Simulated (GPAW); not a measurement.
# Core-hole calculation of the Ag L₃ edge in ZnAg (Pm-3m)

Aim: the near-edge shape at the Ag L₃ edge of ZnAg (Pm-3m), and what the core hole does to it.

Method: X-ray absorption from dipole matrix elements to empty bands, plane-wave PAW LDA, in GPAW 26.7.0.

Report form: the programs' logs are mostly left out.

### 1. Starting point

The structure is cubic, space group Pm-3m (No. 221). The conventional cell has a = 3.156 Å, b = 3.156 Å, c = 3.156 Å, α = 90.00°, β = 90.00°, γ = 90.00°. Nearest to Ag lie 8 Zn at 2.73 Å. Nearest to Zn lie 8 Ag at 2.73 Å. Farther neighbours are not listed.

As a file:

```xyz
2
Lattice="3.1560 0.0000 0.0000 0.0000 3.1560 0.0000 0.0000 0.0000 3.1560" Properties=species:S:1:pos:R:3 pbc="T T T"
Ag    0.0000    0.0000    0.0000
Zn    1.5780    1.5780    1.5780
```

### 2. The field without a hole

A plain self-consistent run shows whether there is a gap, which decides the set-up of the core-hole run.

Input file scf.py:

```python
import numpy as np
from ase import Atoms
from ase.parallel import parprint, paropen
from gpaw import GPAW, PW, FermiDirac, Mixer, MixerDif, setup_paths
from gpaw.test import gen
setup_paths.insert(0, '.')
gen('Ag', name='nch2p', xcname='LDA', corehole=(2, 1, 0), write_xml=True)
from gpaw.mpi import world
world.barrier()

atoms = Atoms('AgZn',
    cell=[[3.156, 0, 0],
     [0, 3.156, 0],
     [0, 0, 3.156]],
    scaled_positions=[[0, 0, 0],
     [0.5, 0.5, 0.5]],
    pbc=True)
atoms.calc = calc = GPAW(legacy_gpaw=True, mode=PW(430, force_complex_dtype=True), xc='LDA', setups={0: 'nch2p'},
    kpts={'size': (8, 8, 8), 'gamma': True}, occupations=FermiDirac(0.05),
    charge=0, mixer=Mixer(0.1, 5, 50), maxiter=150,
    convergence={'density': 0.0001, 'eigenstates': 1e-6}, txt='scf.txt')
energy = atoms.get_potential_energy() + calc.get_reference_energy()
ef = calc.get_fermi_level()
out = dict(energy=energy, fermi=ef, forces=atoms.get_forces().tolist())
parprint(f'all-electron energy {energy:.4f} eV, Fermi level {ef:.4f} eV')
ev = np.array([[calc.get_eigenvalues(k, s) for k in range(len(calc.get_ibz_k_points()))] for s in range(calc.get_number_of_spins())])
out['homo'], out['lumo'], out['counts'] = ev[ev < ef].max(), ev[ev > ef].min(), sorted(set((ev < ef).sum((0, 2)).tolist()))
out['filled'] = (ev[:, 0] < ef).sum(1).tolist()
import json
with paropen('out.json', 'w') as f:
    json.dump(out, f)
```

Run with:

```sh
> OMP_NUM_THREADS=1 mpirun -n 4 gpaw python scf.py
```

Wall time 5.5 s (4 MPI ranks of Intel Xeon Platinum 8488C (Sapphire Rapids), shared host); peak memory 0.17 GiB; 21 s of CPU time.

The mesh shows no gap, so the system is treated as a metal and the core electron is put at the Fermi level (neutral cell).

### 3. Spectrum without a core hole, Ag atom 1

This cheap baseline ignores the attraction of the hole: it shows the absorber's empty states as they are in the ground state. The data set with a hole of occupation 0 only carries the core orbital.

The absorber has 8 Zn at 2.73 Å and 6 Ag at 3.16 Å (cube and octahedron, as in bcc, site symmetry m-3m).

Input file xas.py:

```python
import numpy as np
from ase import Atoms
from ase.parallel import parprint, paropen
from gpaw import GPAW, PW, FermiDirac, Mixer, MixerDif, setup_paths
from gpaw.test import gen
setup_paths.insert(0, '.')
gen('Ag', name='nch2p', xcname='LDA', corehole=(2, 1, 0), write_xml=True)
from gpaw.mpi import world
world.barrier()

atoms = Atoms('AgZn',
    cell=[[3.156, 0, 0],
     [0, 3.156, 0],
     [0, 0, 3.156]],
    scaled_positions=[[0, 0, 0],
     [0.5, 0.5, 0.5]],
    pbc=True)
atoms.calc = calc = GPAW(legacy_gpaw=True, mode=PW(430, force_complex_dtype=True), xc='LDA', setups={0: 'nch2p'},
    kpts={'size': (11, 11, 11), 'gamma': True}, occupations=FermiDirac(0.1),
    charge=0, mixer=Mixer(0.1, 5, 50), maxiter=150,
    convergence={'density': 0.0001, 'eigenstates': 1e-6}, txt='scf.txt')
energy = atoms.get_potential_energy() + calc.get_reference_energy()
ef = calc.get_fermi_level()
out = dict(energy=energy, fermi=ef, forces=atoms.get_forces().tolist())
parprint(f'all-electron energy {energy:.4f} eV, Fermi level {ef:.4f} eV')
ev = np.array([[calc.get_eigenvalues(k, s) for k in range(len(calc.get_ibz_k_points()))] for s in range(calc.get_number_of_spins())])
out['homo'], out['lumo'], out['counts'] = ev[ev < ef].max(), ev[ev > ef].min(), sorted(set((ev < ef).sum((0, 2)).tolist()))
out['filled'] = (ev[:, 0] < ef).sum(1).tolist()

from ase.units import Ha
from gpaw.xas import dipole_matrix_elements
nb = int(calc.get_number_of_electrons() / 2) + 22
top = nb
nscf = calc.fixed_density(kpts={'size': (8, 8, 8), 'gamma': True},
    convergence={'eigenstates': 1.0}, txt='nscf.txt')
nscf.diagonalize_full_hamiltonian(nbands=nb)
cell = atoms.cell.array
ops = [cell.T @ U.T @ np.linalg.inv(cell.T) for U in nscf.wfs.kd.symmetry.op_scc]
E = np.arange(-25, 34, 0.1)
fwhm = np.interp(E, [4, 25], [2.4, 3.5])
Y, X, zero, highest = 0, 0, 1e9, 1e9
for spin in range(nscf.get_number_of_spins()):
    wfs = nscf.wfs
    mine = wfs.bd.get_slice()  # this rank's bands
    A = dipole_matrix_elements(wfs.setups[0])
    eps = np.zeros((wfs.kd.nibzkpts, nb))
    d = np.zeros((3, A.shape[1], wfs.kd.nibzkpts, nb), complex)
    for kpt in wfs.kpt_u:
        if kpt.s == spin and 0 in kpt.P_ani:
            eps[kpt.k, mine] = kpt.eps_n * Ha
            d[:, :, kpt.k, mine] = (kpt.weight * wfs.nspins / 2) ** 0.5 * np.inner(A, kpt.P_ani[0])
    world.sum(eps)
    world.sum(d)
    T = np.einsum('amkn,bmkn->abkn', d, d.conj()).real
    T = sum(np.einsum('ai,ijkn,bj->abkn', R, T, R) for R in ops) / len(ops)
    empty = eps > ef
    zero, highest = min(zero, eps[empty].min()), min(highest, eps[:, top - 1].min())
    lines = [(eps, T, empty)] if spin == 0 else lines + [(eps, T, empty)]
for eps, T, empty in lines:
    f = np.einsum('aakn->akn', T).reshape(3, -1)
    x = eps.ravel() - zero
    w = np.interp(x, E, fwhm) / 2.35482
    g = np.exp(-0.5 * ((E[:, None] - x) / w) ** 2) / (w * (2 * np.pi) ** 0.5)
    Y = Y + (f * empty.ravel()) @ g.T
    X = X + (f * ~empty.ravel()) @ g.T
out.update(E=E.round(2).tolist(), xas=Y.tolist(), xes=X.tolist(), zero=zero, valid=highest - zero, nk=len(eps), nb=nb)
for i in range(0, len(E), 10):
    parprint(f'{E[i]:7.2f}', *(f'{v:10.3e}' for v in Y[:, i]))
import json
with paropen('out.json', 'w') as f:
    json.dump(out, f)
```

Run with:

```sh
> OMP_NUM_THREADS=1 mpirun -n 4 gpaw python xas.py
```

It took 11 s on 4 MPI ranks; peak memory 0.23 GiB; 41 s of CPU time.

The Ag L₃ spectrum, Ag atom 1, no core hole (energy from the lowest empty level; intensity scaled to a mean of 1 over the first 20 eV):

| E (eV) | intensity |
| --- | --- |
| -2.00 | 0.04 |
| -1.25 | 0.15 |
| -0.50 | 0.40 |
| 0.25 | 0.76 |
| 1.00 | 1.09 |
| 1.75 | 1.26 |
| 2.50 | 1.25 |
| 3.25 | 1.18 |
| 4.00 | 1.15 |
| 4.75 | 1.15 |
| 5.50 | 1.15 |
| 6.25 | 1.12 |
| 7.00 | 1.06 |
| 7.75 | 0.96 |
| 8.50 | 0.88 |
| 9.25 | 0.86 |
| 10.00 | 0.88 |
| 10.75 | 0.88 |
| 11.50 | 0.86 |
| 12.25 | 0.86 |
| 13.00 | 0.89 |
| 13.75 | 0.86 |
| 14.50 | 0.79 |
| 15.25 | 0.74 |
| 16.00 | 0.79 |
| 16.75 | 0.91 |
| 17.50 | 1.04 |
| 18.25 | 1.16 |
| 19.00 | 1.22 |
| 19.75 | 1.24 |
| 20.50 | 1.22 |
| 21.25 | 1.20 |
| 22.00 | 1.18 |
| 22.75 | 1.16 |
| 23.50 | 1.12 |
| 24.25 | 1.09 |
| 25.00 | 1.07 |
| 25.75 | 1.05 |
| 26.50 | 1.03 |
| 27.25 | 1.02 |
| 28.00 | 1.03 |
| 28.75 | 1.05 |
| 29.50 | 1.07 |
| 30.25 | 1.08 |
| 31.00 | 1.06 |
| 31.75 | 1.00 |

Main maxima below 30 eV (height): 2.0 eV (1.27), 10.4 eV (0.89), 13.0 eV (0.89) and 19.6 eV (1.24). At an L edge the dipole rule selects empty d and s states; the absorber's d shell is nominally full, so the onset shows only d character mixed into the empty bands.

The same matrix elements for filled bands give the Ag L₃ emission of Ag atom 1 (ground-state approximation; energy from the lowest empty level, largest value 1):

| E (eV) | emission |
| --- | --- |
| -24.00 | 0.00 |
| -23.25 | 0.00 |
| -22.50 | 0.00 |
| -21.75 | 0.00 |
| -21.00 | 0.00 |
| -20.25 | 0.00 |
| -19.50 | 0.00 |
| -18.75 | 0.00 |
| -18.00 | 0.00 |
| -17.25 | 0.00 |
| -16.50 | 0.00 |
| -15.75 | 0.00 |
| -15.00 | 0.00 |
| -14.25 | 0.00 |
| -13.50 | 0.00 |
| -12.75 | 0.00 |
| -12.00 | 0.00 |
| -11.25 | 0.00 |
| -10.50 | 0.00 |
| -9.75 | 0.02 |
| -9.00 | 0.05 |
| -8.25 | 0.12 |
| -7.50 | 0.26 |
| -6.75 | 0.54 |
| -6.00 | 0.87 |
| -5.25 | 0.99 |
| -4.50 | 0.77 |
| -3.75 | 0.41 |
| -3.00 | 0.17 |
| -2.25 | 0.09 |
| -1.50 | 0.06 |
| -0.75 | 0.04 |
| 0.00 | 0.02 |
| 0.75 | 0.01 |
| 1.50 | 0.00 |
| 2.25 | 0.00 |
| 3.00 | 0.00 |

Emission maxima: -5.4 eV (1.00).

### 4. Supercell without a hole, the energy reference

The photon energy needs a difference of total energies, so the cell and mesh of the coming hole run are first run without a hole.

Edit scf.py of step 2 so:

```diff
@@ -10,11 +10,17 @@
 
-atoms = Atoms('AgZn',
-    cell=[[3.156, 0, 0],
-     [0, 3.156, 0],
-     [0, 0, 3.156]],
+atoms = Atoms('Ag4Zn4',
+    cell=[[3.156, 3.156, 3.156],
+     [-3.156, 3.156, -3.156],
+     [-3.156, -3.156, 3.156]],
     scaled_positions=[[0, 0, 0],
-     [0.5, 0.5, 0.5]],
+     [0, 0.5, 0.5],
+     [0.5, 0, 0.5],
+     [0.5, 0.5, 0],
+     [0.5, 0, 0],
+     [0.5, 0.5, 0.5],
+     [0, 0, 0.5],
+     [0, 0.5, 0]],
     pbc=True)
 atoms.calc = calc = GPAW(legacy_gpaw=True, mode=PW(430, force_complex_dtype=True), xc='LDA', setups={0: 'nch2p'},
-    kpts={'size': (8, 8, 8), 'gamma': True}, occupations=FermiDirac(0.05),
+    kpts={'size': (6, 6, 6), 'gamma': True}, occupations=FermiDirac(0.1),
     charge=0, mixer=Mixer(0.1, 5, 50), maxiter=150,
```

Run with:

```sh
> OMP_NUM_THREADS=1 mpirun -n 4 gpaw python scf.py
```

It took 20 s on 4 MPI ranks; peak memory 0.25 GiB; 80 s of CPU time.

Reference energy: -773033.426 eV with the cores included.

### 5. Spectrum with XCH, Ag atom 1

The holes are 5.5 Å apart. In GPAW the data set carries the hole's charge, so charge=0 means a charged cell and charge=-1 a neutral one. The excited electron is kept in the cell, where it fills the lowest empty states and screens the hole. After the field has converged, empty bands are computed with the density fixed and the dipole matrix elements are summed.

Edit xas.py of step 3 so:

```diff
@@ -6,3 +6,3 @@
 setup_paths.insert(0, '.')
-gen('Ag', name='nch2p', xcname='LDA', corehole=(2, 1, 0), write_xml=True)
+gen('Ag', name='fch2p', xcname='LDA', corehole=(2, 1, 1), write_xml=True)
 from gpaw.mpi import world
@@ -10,12 +10,18 @@
 
-atoms = Atoms('AgZn',
-    cell=[[3.156, 0, 0],
-     [0, 3.156, 0],
-     [0, 0, 3.156]],
+atoms = Atoms('Ag4Zn4',
+    cell=[[3.156, 3.156, 3.156],
+     [-3.156, 3.156, -3.156],
+     [-3.156, -3.156, 3.156]],
     scaled_positions=[[0, 0, 0],
-     [0.5, 0.5, 0.5]],
+     [0, 0.5, 0.5],
+     [0.5, 0, 0.5],
+     [0.5, 0.5, 0],
+     [0.5, 0, 0],
+     [0.5, 0.5, 0.5],
+     [0, 0, 0.5],
+     [0, 0.5, 0]],
     pbc=True)
-atoms.calc = calc = GPAW(legacy_gpaw=True, mode=PW(430, force_complex_dtype=True), xc='LDA', setups={0: 'nch2p'},
-    kpts={'size': (11, 11, 11), 'gamma': True}, occupations=FermiDirac(0.1),
-    charge=0, mixer=Mixer(0.1, 5, 50), maxiter=150,
+atoms.calc = calc = GPAW(legacy_gpaw=True, mode=PW(430, force_complex_dtype=True), xc='LDA', setups={0: 'fch2p'},
+    kpts={'size': (6, 6, 6), 'gamma': True}, occupations=FermiDirac(0.1),
+    charge=-1, mixer=Mixer(0.1, 5, 50), maxiter=150,
     convergence={'density': 0.0001, 'eigenstates': 1e-6}, txt='scf.txt')
@@ -31,10 +37,9 @@
 from gpaw.xas import dipole_matrix_elements
-nb = int(calc.get_number_of_electrons() / 2) + 22
-top = nb
-nscf = calc.fixed_density(kpts={'size': (8, 8, 8), 'gamma': True},
-    convergence={'eigenstates': 1.0}, txt='nscf.txt')
-nscf.diagonalize_full_hamiltonian(nbands=nb)
+nb = int(calc.get_number_of_electrons() / 2) + 78
+top, nb = nb, nb + 8 + nb // 12
+nscf = calc.fixed_density(kpts={'size': (6, 6, 6), 'gamma': True}, nbands=nb,
+    convergence={'bands': top, 'eigenstates': 5e-3}, maxiter=60, txt='nscf.txt')
 cell = atoms.cell.array
 ops = [cell.T @ U.T @ np.linalg.inv(cell.T) for U in nscf.wfs.kd.symmetry.op_scc]
-E = np.arange(-25, 34, 0.1)
+E = np.arange(-6, 34, 0.1)
 fwhm = np.interp(E, [4, 25], [2.4, 3.5])
```

Run with:

```sh
> OMP_NUM_THREADS=1 mpirun -n 4 gpaw python xas.py
```

It took 39 s on 4 MPI ranks; peak memory 0.32 GiB.

The Ag L₃ spectrum, Ag atom 1, excited-electron core hole (neutral cell) (energy from the lowest empty level; intensity scaled to a mean of 1 over the first 20 eV):

| E (eV) | intensity |
| --- | --- |
| -2.0 | 0.02 |
| -1.5 | 0.04 |
| -1.0 | 0.10 |
| -0.5 | 0.20 |
| 0.0 | 0.35 |
| 0.5 | 0.53 |
| 1.0 | 0.72 |
| 1.5 | 0.87 |
| 2.0 | 0.96 |
| 2.5 | 0.99 |
| 3.0 | 0.98 |
| 3.5 | 0.99 |
| 4.0 | 1.02 |
| 4.5 | 1.06 |
| 5.0 | 1.10 |
| 5.5 | 1.11 |
| 6.0 | 1.07 |
| 6.5 | 1.02 |
| 7.0 | 0.96 |
| 7.5 | 0.91 |
| 8.0 | 0.87 |
| 8.5 | 0.84 |
| 9.0 | 0.83 |
| 9.5 | 0.85 |
| 10.0 | 0.89 |
| 10.5 | 0.93 |
| 11.0 | 0.97 |
| 11.5 | 0.98 |
| 12.0 | 0.97 |
| 12.5 | 0.96 |
| 13.0 | 0.95 |
| 13.5 | 0.94 |
| 14.0 | 0.93 |
| 14.5 | 0.92 |
| 15.0 | 0.92 |
| 15.5 | 0.93 |
| 16.0 | 0.97 |
| 16.5 | 1.04 |
| 17.0 | 1.14 |
| 17.5 | 1.25 |
| 18.0 | 1.35 |
| 18.5 | 1.41 |
| 19.0 | 1.44 |
| 19.5 | 1.44 |
| 20.0 | 1.43 |
| 20.5 | 1.41 |
| 21.0 | 1.40 |
| 21.5 | 1.39 |
| 22.0 | 1.37 |
| 22.5 | 1.35 |
| 23.0 | 1.32 |
| 23.5 | 1.30 |
| 24.0 | 1.27 |
| 24.5 | 1.25 |
| 25.0 | 1.24 |
| 25.5 | 1.22 |
| 26.0 | 1.20 |
| 26.5 | 1.18 |
| 27.0 | 1.17 |
| 27.5 | 1.18 |
| 28.0 | 1.20 |
| 28.5 | 1.23 |
| 29.0 | 1.25 |
| 29.5 | 1.27 |
| 30.0 | 1.27 |
| 30.5 | 1.24 |
| 31.0 | 1.20 |
| 31.5 | 1.15 |
| 32.0 | 1.10 |

Main maxima below 30 eV (height): 5.2 eV (1.11), 11.6 eV (0.98), 19.2 eV (1.45) and 29.6 eV (1.27). 

### 6. Spectrum with FCH, Ag atom 1

The holes are 5.5 Å apart. In GPAW the data set carries the hole's charge, so charge=0 means a charged cell and charge=-1 a neutral one. The excited electron is left out and a uniform background balances the charge. After the field has converged, empty bands are computed with the density fixed and the dipole matrix elements are summed.

Changed against the first core-hole run: core hole to FCH.

Edit xas.py of step 5 so:

```diff
@@ -25,3 +25,3 @@
     kpts={'size': (6, 6, 6), 'gamma': True}, occupations=FermiDirac(0.1),
-    charge=-1, mixer=Mixer(0.1, 5, 50), maxiter=150,
+    charge=0, mixer=Mixer(0.1, 5, 50), maxiter=150,
     convergence={'density': 0.0001, 'eigenstates': 1e-6}, txt='scf.txt')
```

Elapsed: 39 s, on 4 MPI ranks; peak memory 0.32 GiB.

| E (eV) | first run | this run |
| --- | --- | --- |
| -2.0 | 0.02 | 0.02 |
| -1.0 | 0.10 | 0.12 |
| 0.0 | 0.35 | 0.35 |
| 1.0 | 0.72 | 0.68 |
| 2.0 | 0.96 | 0.95 |
| 3.0 | 0.98 | 1.00 |
| 4.0 | 1.02 | 1.00 |
| 5.0 | 1.10 | 1.09 |
| 6.0 | 1.07 | 1.11 |
| 7.0 | 0.96 | 1.01 |
| 8.0 | 0.87 | 0.91 |
| 9.0 | 0.83 | 0.85 |
| 10.0 | 0.89 | 0.87 |
| 11.0 | 0.97 | 0.96 |
| 12.0 | 0.97 | 0.99 |
| 13.0 | 0.95 | 0.97 |
| 14.0 | 0.93 | 0.95 |
| 15.0 | 0.92 | 0.93 |
| 16.0 | 0.97 | 0.95 |
| 17.0 | 1.14 | 1.09 |
| 18.0 | 1.35 | 1.31 |
| 19.0 | 1.44 | 1.45 |
| 20.0 | 1.43 | 1.46 |
| 21.0 | 1.40 | 1.43 |
| 22.0 | 1.37 | 1.41 |
| 23.0 | 1.32 | 1.36 |
| 24.0 | 1.27 | 1.30 |
| 25.0 | 1.24 | 1.26 |
| 26.0 | 1.20 | 1.23 |
| 27.0 | 1.17 | 1.20 |
| 28.0 | 1.20 | 1.20 |
| 29.0 | 1.25 | 1.26 |
| 30.0 | 1.27 | 1.29 |
| 31.0 | 1.20 | 1.25 |
| 32.0 | 1.10 | 1.15 |

Against the first run the r.m.s. difference is 2 %. The highest intensity below 24 eV goes from 19.2 eV (1.45) to 19.6 eV (1.47).

The photon energy of the zero moves by -0.01 eV.

### 7. Spectrum with XCH, Ag atom 1

This attempt departs from the first core-hole run: limit of SCF steps to 4.

Edit xas.py of step 6 so:

```diff
@@ -25,3 +25,3 @@
     kpts={'size': (6, 6, 6), 'gamma': True}, occupations=FermiDirac(0.1),
-    charge=0, mixer=Mixer(0.1, 5, 50), maxiter=150,
+    charge=-1, mixer=Mixer(0.1, 5, 50), maxiter=4,
     convergence={'density': 0.0001, 'eigenstates': 1e-6}, txt='scf.txt')
@@ -39,3 +39,3 @@
 top, nb = nb, nb + 8 + nb // 12
-nscf = calc.fixed_density(kpts={'size': (6, 6, 6), 'gamma': True}, nbands=nb,
+nscf = calc.fixed_density(kpts={'size': (4, 4, 4), 'gamma': True}, nbands=nb,
     convergence={'bands': top, 'eigenstates': 5e-3}, maxiter=60, txt='nscf.txt')
```

The job ended after 21 s (4 MPI ranks; peak memory 0.23 GiB).

The step limit was set too low: the run stopped before it met its threshold, however near it may have come, and gives no result to build on.

### 8. With and without the hole

Both curves are counted from their own zero, so only the shift of weight within the empty states shows.

| E (eV) | no hole | XCH |
| --- | --- | --- |
| -2.0 | 0.04 | 0.02 |
| -1.0 | 0.21 | 0.10 |
| 0.0 | 0.63 | 0.35 |
| 1.0 | 1.09 | 0.72 |
| 2.0 | 1.27 | 0.96 |
| 3.0 | 1.20 | 0.98 |
| 4.0 | 1.15 | 1.02 |
| 5.0 | 1.15 | 1.10 |
| 6.0 | 1.13 | 1.07 |
| 7.0 | 1.06 | 0.96 |
| 8.0 | 0.93 | 0.87 |
| 9.0 | 0.86 | 0.83 |
| 10.0 | 0.88 | 0.89 |
| 11.0 | 0.87 | 0.97 |
| 12.0 | 0.86 | 0.97 |
| 13.0 | 0.89 | 0.95 |
| 14.0 | 0.84 | 0.93 |
| 15.0 | 0.75 | 0.92 |
| 16.0 | 0.79 | 0.97 |
| 17.0 | 0.95 | 1.14 |
| 18.0 | 1.12 | 1.35 |
| 19.0 | 1.22 | 1.44 |
| 20.0 | 1.23 | 1.43 |
| 21.0 | 1.21 | 1.40 |
| 22.0 | 1.18 | 1.37 |
| 23.0 | 1.15 | 1.32 |
| 24.0 | 1.10 | 1.27 |
| 25.0 | 1.07 | 1.24 |
| 26.0 | 1.04 | 1.20 |
| 27.0 | 1.02 | 1.17 |
| 28.0 | 1.03 | 1.20 |
| 29.0 | 1.06 | 1.25 |
| 30.0 | 1.08 | 1.27 |
| 31.0 | 1.06 | 1.20 |
| 32.0 | 0.98 | 1.10 |

With each curve scaled to its own mean, the area from −2 to 6 eV with the hole is 5.8 against 7.3, and the centre of weight from −1 to 20 eV moves by +1.1 eV (first and strongest maxima below 20 eV: 2.0 eV (1.27), 10.4 eV (0.89) and 19.6 eV (1.24) without the hole, 5.2 eV (1.11), 11.6 eV (0.98) and 19.2 eV (1.45) with it): the near-edge weight falls against the higher-lying part.

### 9. Results

```json
{
  "absorber and edge": "Ag L₃, atom 1 of the ground-state input (counted from 1)",
  "surroundings": "8 Zn at 2.73 Å and 6 Ag at 3.16 Å (cube and octahedron, as in bcc, site symmetry m-3m)",
  "highest intensity below 24 eV": "19.2 eV above the zero, height 1.45"
}
```

What this shows: The Ag L₃ edge of atom 1, with 8 Zn at 2.73 Å and 6 Ag at 3.16 Å (cube and octahedron, as in bcc, site symmetry m-3m), has its highest intensity of the first 24 eV at 19.2 eV above the zero, 1.4 times the mean level of the first 20 eV (Gaussian full width 2.4 eV up to 4 eV, rising linearly to 3.5 eV at 25 eV). With each curve scaled to its own mean, the area from −2 to 6 eV with the hole is 5.8 against 7.3, and the centre of weight from −1 to 20 eV moves by +1.1 eV (first and strongest maxima below 20 eV: 2.0 eV (1.27), 10.4 eV (0.89) and 19.6 eV (1.24) without the hole, 5.2 eV (1.11), 11.6 eV (0.98) and 19.2 eV (1.45) with it): the near-edge weight falls against the higher-lying part. Changing the core hole to FCH alters the shape by 2 % r.m.s., so the result is insensitive to this choice. Only the L₃ part is meant: spin–orbit coupling of the core level isn't computed and the L₂ copy isn't added. The script folds with a Gaussian, whereas the core hole's own line is a Lorentzian, so the onset is too steep and the first peak too high. The holes are only 5.5 Å apart, so the shape is probably not converged with cell size; no larger cell was run here. Lifetime broadening is put in by hand, and intensities beyond about 20 eV depend on it and on the partial waves. The structure is a published determination, not relaxed.

[Logs are printed without paths, hosts, clocks, repeated set-up lines and the standing remarks that a program may print on its own settings, such as how far it seeks lower states.]

[Hosts, paths, dates, database ids (printed as entryN), source tags and the programs' standing remarks are cut or masked in the printed files.]

[Lists of maxima count a maximum above −3 eV only where it reaches 4 % of the highest in the window and stands out from its surroundings by 2 % of it (1.5 % where it reaches 55 %); shoulders and weaker maxima are passed over, and of the rest the first, up to two pre-edge ones and the few strongest are named.]
